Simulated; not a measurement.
# SiC (F-43m): As_Si, q = −1, part 2 of 2

Wanted: the geometry of As_Si at charge −1 in SiC (F-43m), and the states that it brings. We take a cell of 54 host atoms with 1 Si taken out and 1 As put in.

Plane-wave PAW DFT, PBE; relaxation and single points of a defect supercell at fixed charge in a uniform background.

So far: Set-up; Relaxation, PBE.

**3. Single point**

Level of this step: plane-wave PAW DFT, PBE; single point of a charged defect supercell on the structure relaxed with PBE; PAW set soft_1.

The relaxed structure is kept and the sampling changed to a 2×2×2 shifted mesh. This run also reports how far each state near the gap is spread, and the spin density at the nuclei.

The sampling is now a 2×2×2 shifted mesh.

File qm1_M2.point/input.yaml:

```yaml
crystal:
  checkpoint: "../qm1_M2.relax_smeared.run"
  host: checkpoint
total_charge: -1
basis:
  ecutwfc: 420
  xc_grid: 2
hamiltonian:
  xc: pbe
  pseudopotentials: { kind: paw, paw: { folder: soft_1 } }
kpoints:
  mp_grid: { grid: [2, 2, 2], shift: [0.5, 0.5, 0.5] }
magnetization:
  spin_polarized: true
  initial_magnetization: 2
  spin_locking: { lock_magnetization: hard }
scf:
  occupations: { method: fermi_dirac, width: 0.01 }
  max_iter: 60
output:
  forces: true
  eigenvalues: true
  charged_corrections:
    epsilon: 7.06
    static_epsilon: 10.43
    defect_position: [0.333333, 0.666667, 0.666667]
  eigenstates: { localisation: true }
  populations: true
  efg: {}
  band_densities: [{ bands: [v1, v1] }, { bands: [c1, c1] }]
  write_density: true
  write_potential: true
  volumetric_format: npy
  elf: true
checkpoint:
  read: "../qm1_M2.relax_smeared.run"
  write: "../qm1_M2.point.run"
  compress: false
  write_wavefunctions: false
  write_every: 100000
```

Command:

```bash
dft run input.yaml --threads 4 --pin off --max-ram 7536MiB --backend cpu --events-out ev --progress --plain --runs-dir out
```

Numbers of over 12 decimals in the logs are rounded to 6 here.

The log of the run:

```text
[...]
Warning: at least one further symmetry operation maps every atom of the structure, as the run holds it, onto an atom to within 1.44e-5 (fractional), and is not used: to satisfy it, and what else the atoms miss by up to 2.00e-5, twice [...]
crystal.checkpoint: the structure is that of <dir>, a `relax` run, at its step 13: its result, under pbe at a charge of -1 e; 54 atoms read, 0 with a starting moment; crystal.structure_sha256 for this input is
[...]
Crystal: 54 atoms, lattice volume = 566.950 Å³
Basis set: ecut = 420 eV, 11017 PW (Γ), exchange–correlation on 128×128×128 points (8 copies of the dense FFT grid, shifted against one another)
Bands: 169, of which v1, the nominal top of the filled ones, is band 114 counted from 1 (113 counted from 0)
Symmetry: 1 space group operations
[...]
k-points: 4 of 8 (time reversal used)
[...]
Starting moments: Σ|m| = 2 μB on 54 of 54 sites; this step starts from the density that it was given
[...]
iter 1 solved again at ethr=4.11e-4 eV; its pass at ethr=3.10e-3 eV (dr2=9.36e-1 eV) is discarded
[...]
SCF iter   9: F=-28158.592041 eV  HF=-28158.592041 eV  |F-HF|=1.00e-9  |Δ(HF+E_count)|=   1.26e-8  Δρ=3.01e-7 (↑3.01e-7 ↓2.85e-7)  dr2=1.07e-9  dr2_m=1.84e-10  M=2.000 μB ∫|m|=2.027 μB  ethr=9.81e-12  ⟨swp⟩=7.9  Hψ=6638  notcnv=0
SCF 1 converged in 9 iterations: F = -28158.592041 eV  dr2 = 1.07e-9
[...]
SCF converged after 9 iterations
Stability checked in part: among states of this total moment the steps that led to this state did not find it unstable. No probe was made; neither looks for a lower state of another moment (fixed_total_moment; see scf.lower_state_search)
Magnetization: 2.0000 μB (115.0000 up, 113.0000 down)
Absolute magnetization: 2.0329 μB (∫|ρ↑−ρ↓|, with the PAW one-centre terms)
[...]
Per-site moments (μB) at R_I (Å): [(0.00739821, 0.778462), (0.00319741, 0.778473), (0.00683447, 0.781146), [... 51 left out ...]
Free energy (F): -28158.592041 eV
[...]
Internal energy: -28158.590537 eV  (E = F + TS)
E sigma→0 (E₀):  -28158.591289 eV
Entropy (-TS):   -0.001504 eV (-0.028 meV/atom)
Fermi energy:    11.802894 (↑ 12.276281, ↓ 10.330369) eV
[...]
--- Forces (eV/Å), atoms counted from 1 ---
  atom   1  Si    -0.41337324     0.19683576    -0.21465865
  atom   2  C      0.00707606     0.01331799     0.01049463
  [... 10 atoms left out ...]
  atom  13  Si     0.43161216    -0.55962708    -0.42089856
  [... 4 atoms left out ...]
  atom  18  C      0.24043506     0.00879199    -0.15516144
  [... 6 atoms left out ...]
  atom  25  Si    -0.55896989     0.43362674    -0.42178879
  [... 3 atoms left out ...]
  atom  29  Si    -0.00159889     0.08364058    -0.26790582
  atom  30  C      0.00838394     0.24104979    -0.15478902
  atom  31  Si     0.43116308     0.43217458     0.48880515
  [... 2 atoms left out ...]
  atom  34  C      0.07588986     0.07699763     0.04588248
  atom  35  As    -0.77011026    -0.77068682     0.61046501
  atom  36  C      0.15153187     0.15263384     0.01124897
  [... 10 atoms left out ...]
  atom  47  Si    -0.00622422     0.27692980    -0.10032365
  [... 7 atoms left out ...]
  max |Σ_I F_I| component: 2.46e-6 eV/Å
--- PAW observables at the nuclei: V_zz in 10²¹ V/m², potentials from the cell's mean, atoms counted from 1 ---
  [... 24 lines on atoms farther from the defect left out ...]
  atom  13  Si V_zz =    +0.953813   η = 0.8550   by run symmetry: allowed
            electrostatic potential = -1361.907303 V   contact ρ = 12872.731140 e/Å³   contact ρ_s (e/Å³): all electrons +0.078116, valence +0.085691
  [... 8 lines on atoms farther from the defect left out ...]
  atom  18  C  V_zz =    +2.287746   η = 0.0428   by run symmetry: allowed
[...]
atom  25  Si V_zz =    +0.953185   η = 0.8558   by run symmetry: allowed
[...]
atom  29  Si V_zz =    +0.975454   η = 0.2852   by run symmetry: allowed
[...]
atom  30  C  V_zz =    +2.287532   η = 0.0426   by run symmetry: allowed
[...]
atom  31  Si V_zz =    +0.994082   η = 0.9366   by run symmetry: allowed
[...]
atom  34  C  V_zz =    +2.265619   η = 0.0159   by run symmetry: allowed
[...]
atom  35  As V_zz =    +1.811748   η = 0.0340   by run symmetry: allowed
[...]
atom  36  C  V_zz =    +2.327249   η = 0.0534   by run symmetry: allowed
[...]
atom  47  Si V_zz =    +0.905578   η = 0.4181   by run symmetry: allowed
[...]
--- Charged-cell corrections in eV (Makov–Payne, q = -1.000 e, ε = 7.060 of the electrons, 10.430 with the ions) ---
[...]
E_corr1          = +0.355884  (monopole, q²α_M/2εL)
  F Makov-Payne    = n/a  (the rows are of the electrons' constant alone; dft place-levels tells what screens the charge)
[...]
--- Band table (eV; the first three rows and the last of 8) ---
[...]
[... further k-points left out ...]
--- Löwdin populations: 54 sites ---
  site symbol       q [e]    m [muB]
     0     Si      3.0286     0.0426
     1      C      4.9333     0.0126
  [... 10 atoms left out ...]
    12     Si      3.0395     0.0538
  [... 4 atoms left out ...]
    17      C      4.8761     0.0277
  [... 6 atoms left out ...]
    24     Si      3.0395     0.0538
  [... 3 atoms left out ...]
    28     Si      3.0303     0.0467
    29      C      4.8761     0.0276
    30     Si      3.0390     0.0520
  [... 2 atoms left out ...]
    33      C      4.8758     0.0381
    34     As     13.9054     0.0878
    35      C      4.8793     0.0297
  [... 10 atoms left out ...]
    46     Si      3.0323     0.0513
  [... 7 atoms left out ...]
  spilling = 0.010097 (of n_electrons = 228.000000)
--- Band densities, each state counted as filled ---
  window                                       electrons  max residual (eV)  cut levels
  bands: [v1, v1]                    1.000000 + 1.000000             4.5e-4           0
  bands: [c1, c1]                    1.000000 + 1.000000             4.1e-4           0
```

Elapsed: 76 s, on 4 threads of Arm Neoverse V1, shared host; peak memory 2.2 GiB; 4.7 min of CPU time.

Under PBE at a 2×2×2 shifted mesh the largest force component on this structure is 0.77 eV/Å, so it isn't at rest in these settings.

States next to the filling edge at the first k-point, on the run's own zero (eigenstates.tsv). The participation number counts the atoms that a state is spread over, of 54; bands count from 0.

| spin | band | energy (eV) | occupation | participation | largest share on | share |
| --- | --- | --- | --- | --- | --- | --- |
| down | 107 | 8.612 | 1.00 | 37.2 | C22 | 0.05 |
| down | 108 | 8.708 | 1.00 | 39.4 | C40 | 0.04 |
| down | 109 | 8.815 | 1.00 | 41.5 | C40 | 0.04 |
| down | 110 | 8.819 | 1.00 | 40.5 | C10 | 0.05 |
| down | 111 | 9.331 | 1.00 | 39.5 | C40 | 0.04 |
| down | 112 | 9.332 | 1.00 | 39.8 | C40 | 0.04 |
| down | 113 | 11.827 | 0.00 | 46.5 | As35 | 0.05 |
| down | 114 | 11.909 | 0.00 | 48.9 | As35 | 0.04 |
| down | 115 | 12.001 | 0.00 | 50.1 | As35 | 0.03 |
| down | 116 | 12.429 | 0.00 | 38.8 | As35 | 0.08 |
| down | 117 | 12.607 | 0.00 | 49.5 | As35 | 0.04 |
| up | 111 | 9.316 | 1.00 | 39.5 | C40 | 0.04 |
| up | 112 | 9.319 | 1.00 | 39.7 | C40 | 0.04 |
| up | 113 | 11.594 | 1.00 | 45.5 | As35 | 0.05 |
| up | 114 | 11.707 | 1.00 | 48.8 | As35 | 0.04 |
| up | 115 | 11.823 | 1.00 | 50.0 | As35 | 0.03 |
| up | 116 | 12.250 | 0.93 | 40.1 | As35 | 0.07 |
| up | 117 | 12.428 | 0.00 | 49.1 | As35 | 0.04 |
| up | 118 | 12.554 | 0.00 | 51.5 | Si21 | 0.03 |
| up | 119 | 12.748 | 0.00 | 38.9 | As35 | 0.06 |
| up | 120 | 12.882 | 0.00 | 46.1 | Si17 | 0.03 |
| up | 121 | 12.970 | 0.00 | 47.5 | Si17 | 0.03 |

Under PBE at the first k-point of a 2×2×2 shifted mesh, the highest filled state is spin up, spread over 40 of 54 atoms, and the lowest empty one, 0.42 eV below it, is spin down, spread over 47 of 54 atoms.

Valence electrons by atom (Löwdin), nearest atoms first, with the excess over far atoms of the same element, which can also hold differences between inequivalent host sites (the log counts sites from 0):

| atom | distance from the centre (Å) | electrons | excess |
| --- | --- | --- | --- |
| As35 | 0.07 | 13.905 | - |
| C34 | 1.92 | 4.876 | -0.056 |
| C30 | 1.94 | 4.876 | -0.056 |
| C18 | 1.95 | 4.876 | -0.056 |
| C36 | 1.95 | 4.879 | -0.053 |
| Si25 | 3.09 | 3.039 | 0.011 |
| Si13 | 3.09 | 3.039 | 0.011 |
| Si31 | 3.10 | 3.039 | 0.010 |

The atoms' spheres hold 0.35 of the 2 μB, none over 0.03 μB.

Isotropic hyperfine couplings from the contact spin densities (Fermi contact term with core polarisation, no dipolar part), the largest:

| atom | isotope | distance from the centre (Å) | contact spin density (e/Å³) | A (MHz) |
| --- | --- | --- | --- | --- |
| As35 | 75As | 0.07 | 4.11 | 234.0 |
| C34 | 13C | 1.92 | 0.444 | 36.9 |
| C36 | 13C | 1.95 | 0.378 | 31.5 |
| C18 | 13C | 1.95 | 0.352 | 29.3 |
| C30 | 13C | 1.94 | 0.352 | 29.3 |
| C10 | 13C | 5.68 | 0.286 | 23.9 |
| C38 | 13C | 5.68 | 0.243 | 20.2 |
| C12 | 13C | 3.62 | 0.236 | 19.6 |
| C8 | 13C | 3.64 | 0.224 | 18.6 |
| C40 | 13C | 5.68 | 0.224 | 18.6 |

Spin density in the ac plane at fractional y = 0.667, through the centre, with atoms of Si and As within 0.45 Å of it.

Values in units of 1e-2 e/Å³, 13 rows by 16 columns, each cell a mean:
```
0.2 0.7 1.2 1.3 1.3 0.4 0.3 0.5 0.5 0.6 0.4 0.2 0.5 0.6 0.7 0.7
0.2 0.2 1.0 1.7 1.6 0.6 0.1 0.4 0.6 0.6 0.4 0.1 0.3 0.6 0.7 0.6
0.2 0.2 0.4 1.0 1.9 0.9 0.2 0.4 0.3 0.5 0.5 0.2 0.1 0.3 0.5 0.5
0.1 0.2 0.3 0.3 1.0 0.7 0.3 0.4 0.2 0.2 0.3 0.2 0.3 0.3 0.2 0.3
0.2 0.5 0.6 0.9 1.6 0.6 0.8 0.7 0.6 0.7 0.4 0.2 0.7 0.7 0.8 0.6
0.2 0.3 0.7 0.9 1.1 0.9 0.5 0.6 0.7 0.9 0.7 0.1 0.5 0.8 0.9 0.8
0.2 0.0 0.3 0.6 0.7 0.4 0.3 0.6 0.7 0.8 0.6 0.1 0.1 0.5 0.7 0.6
0.2 0.1 0.1 0.1 0.5 0.3 0.2 0.4 0.2 0.4 0.4 0.1 0.2 0.2 0.2 0.4
0.1 0.3 0.4 0.4 0.4 0.1 0.2 0.3 0.3 0.3 0.2 0.2 0.5 0.5 0.4 0.3
0.2 0.3 0.7 0.8 0.9 0.5 0.2 0.5 0.6 0.7 0.5 0.2 0.7 0.8 0.8 0.7
0.2 0.1 0.4 0.8 0.8 0.5 0.1 0.2 0.5 0.6 0.4 0.1 0.4 0.7 0.8 0.6
0.2 0.0 0.1 0.3 0.7 0.5 0.2 0.1 0.2 0.4 0.4 0.1 0.2 0.3 0.5 0.6
0.1 0.2 0.2 0.3 0.3 0.2 0.2 0.3 0.2 0.2 0.2 0.2 0.3 0.3 0.2 0.2
```
Columns run along a (9.3 Å), rows up along c (9.3 Å). Atoms in or near the plane, at fractional coordinates: Si at (0.00, 0.00), Si at (0.00, 0.33), Si at (0.00, 0.66), Si at (0.33, 0.00), Si at (0.33, 0.33), As at (0.33, 0.68), Si at (0.67, 0.00), Si at (0.67, 0.33), Si at (0.67, 0.66).

ELF in the ac plane at fractional y = 0.667, through the centre, with atoms of Si and As within 0.45 Å of it. It is the smooth field of the valence electrons, not physical close to the nuclei.

Ten even steps from '_' (0.08) to '@' (0.86), each cell a mean:
```
::::--++====++--::::::==========::::::::==========::
****++--::....--==****==::..__..--++**++==::____::==
%%@@@@**::____::++%%@@%%++..____--##@@@@%%==____..==
##@@@@%%++::..::==##@@@@%%++..__--**%%@@@@##==....==
%%%%%%####++====++**##%%%%%%**----##%%%%%%%%##++::==
%%@@%%##%%##**==++##%%##%%@@@@**--**@@@@##%%@@%%==--
==%%@@%%##%%**::..--##%%##@@@@##::--##@@@@%%@@@@++::
--==####******::____==******%%##::----**%%####%%++::
--::--==----====::__--++==--====::::::::========--::
++**++--..__..--++++++++--..__..--++**++==::....::==
%%@@@@##--____..==######==..____--##@@@@%%==..__..==
##@@@@%%**--....==**%%%%**==....--**%%@@@@##==....==
##%%%%%%%%##==--++##%%######**--==##%%%%%%%%##++--==
%%@@%%##%%@@##--++%%@@%%%%@@@@**--**@@@@##%%@@%%==--
==%%@@%%%%@@%%--::**@@@@%%@@@@##::--##@@@@%%@@@@++::
--==##%%##%%##------++%%####%%##::----**%%####%%++::
--::--========--::::::==========::::::::========--::
++**++--..__..--==****==--..__..--++**++==::....::==
%%@@@@**--____::**@@@@%%++..____--##@@@@%%==..__..==
##@@@@%%**::..::++%%@@@@%%++::..--**%%@@@@##==....==
##%%%%%%%%##==--**%%%%%%%%%%**--==##%%%%%%%%##++--++
%%@@%%##%%@@##--++@@@@%%%%@@@@++--**@@@@##%%@@%%==--
==%%@@%%%%@@%%--::**@@@@%%@@@@##::--##@@@@%%@@@@**::
--==##%%##%%##------++%%####%%**::----**%%####%%++::
```
Columns run along a (9.3 Å), rows up along c (9.3 Å). Atoms in or near the plane, at fractional coordinates: Si at (0.00, 0.00), Si at (0.00, 0.33), Si at (0.00, 0.66), Si at (0.33, 0.00), Si at (0.33, 0.33), As at (0.33, 0.68), Si at (0.67, 0.00), Si at (0.67, 0.33), Si at (0.67, 0.66).

Valence density in the ac plane at fractional y = 0.667, through the centre, with atoms of Si and As within 0.45 Å of it. It is the smooth field of the valence electrons, not physical close to the nuclei.

Ten steps, logarithmic in the rise over the least value, from '_' (0 e/Å³) to '@' (30 e/Å³), each cell a mean:
```
____....____....______..______..______....______..__
......__________........__________........________..
..::::..________....::....________..::::..__________
..::::....______....::::..________..::::::..________
..::::::::..........::::::....____..::::::::....____
..::::::::::::----::::::::::::......::::::::::......
..::::::::::--##%%**::::::::::..__....::::::::::..__
__..........::##@@@@++::........______............__
____....____..==##%%**::..____..______....____....__
......________..--==--::..______..........________..
..::::..________..::::....________..::::..__________
..::::::..________..::::..________..::::::..________
..::::::::..____....::::::....____..::::::::....____
..::::::::::........::::::::........::::::::::......
..::::::::::....__..::::::::::..__....::::::::::..__
__..............____............______............__
____....____....______..______..______....______..__
......__________........__________........________..
..::::..________....::....________..::::..__________
..::::::..______....::::..________..::::::..________
..::::::::..____....::::::....____..::::::::....__..
..::::::::::........::::::::::......::::::::::......
..::::::::::....__..::::::::::..__....::::::::::..__
__..............____............______............__
```
Columns run along a (9.3 Å), rows up along c (9.3 Å). Atoms in or near the plane, at fractional coordinates: Si at (0.00, 0.00), Si at (0.00, 0.33), Si at (0.00, 0.66), Si at (0.33, 0.00), Si at (0.33, 0.33), As at (0.33, 0.68), Si at (0.67, 0.00), Si at (0.67, 0.33), Si at (0.67, 0.66).

From the caveats of place-levels on the PBE run of this state at a 2×2×2 shifted mesh, each cut to its opening words:

- charge −1 (2 μB): it parts from the run at its places by a charge that spreads by about 2.8 Å along one vector (1.3 Å or more is wide), by its potential at epsilon 7.06, taken [...]
- charge −1 (2 μB): its alignment with the host at atomic sites is doubtful: the mean over the far sites moves by -0.0831 eV from their farther parts to their nearer, more than [...]
- charge −1 (2 μB): the host's ions (past the first shell or, of a walk that freed a part, those that it held) aren't shown at rest: they stand up to 0.037 Å off their sites, 0.80 [...]
- charge −1 (2 μB): its moments are held at its close (magnetization.spin_locking), by a field of 0.473 eV a Bohr magneton, and its energy and levels are of the state that this [...]

**4. Results**

```json
{"charge": "−1", "total moment": "2.00 μB, locked in the input", "energy over the lowest state of this charge, uncorrected": "0.14 eV", "energy gained in the first finished relaxation of this state as set up": "1.69 eV, from the randomly displaced start", "largest displacement from the ideal sites": "0.07 Å", "neighbours of As35": "C 1.92, C 1.92, C 1.92, C 1.99, Si 3.04, Si 3.04, Si 3.04 Å", "move of As35 off its site": "0.07 Å", "highest filled state at the first k-point": "spin up, spread over 40 of 54 atoms", "lowest empty state at the first k-point": "0.42 eV below it, spin down, spread over 47 of 54 atoms"}
```

At charge −1 the cell relaxes by 1.69 eV from its start (a figure that depends in part on that start) in its first finished relaxation; after the last one (PBE) atoms stand up to 0.07 Å from the ideal sites; at the first k-point the highest filled state is spread over 40 of 54 atoms and the lowest empty one lies 0.42 eV below it. place-levels (PBE) holds charge −1 at 0 μB (lowest) and 2 μB (0.13 eV over the lowest). Another run of this charge, with another spin or start, lies 0.14 eV lower under PBE at a 2×2×2 shifted mesh, a margin that sampling or further relaxation can turn. The energy fell by 1.692 eV from the randomly displaced start; against the sites as typed, As35 ends farthest off, by 0.07 Å, once the mean shift is taken out. Under PBE the spin or a carrier reads as spread out; as far as it is, those hyperfine couplings shrink as the cell grows and aren't those of a centre alone. Keep in mind: PBE makes the gap too small and tends to spread out bound carriers; force components of up to 0.77 eV/Å remain in a run at the final settings.

[Logs are printed without paths, hosts, clocks, repeated set-up lines and the standing remarks that a program may print on its own settings, such as how far it seeks lower states.]

[Hosts, paths, dates, database ids (printed as entryN), source tags and the programs' standing remarks are cut or masked in the printed files.]

[A defect's name tells the site on which it was built; relaxed atoms can leave that site.]

[For some hosts the program warned that the k-mesh of the response run may be too coarse for force constants and the static dielectric constant; such warnings are not shown here.]
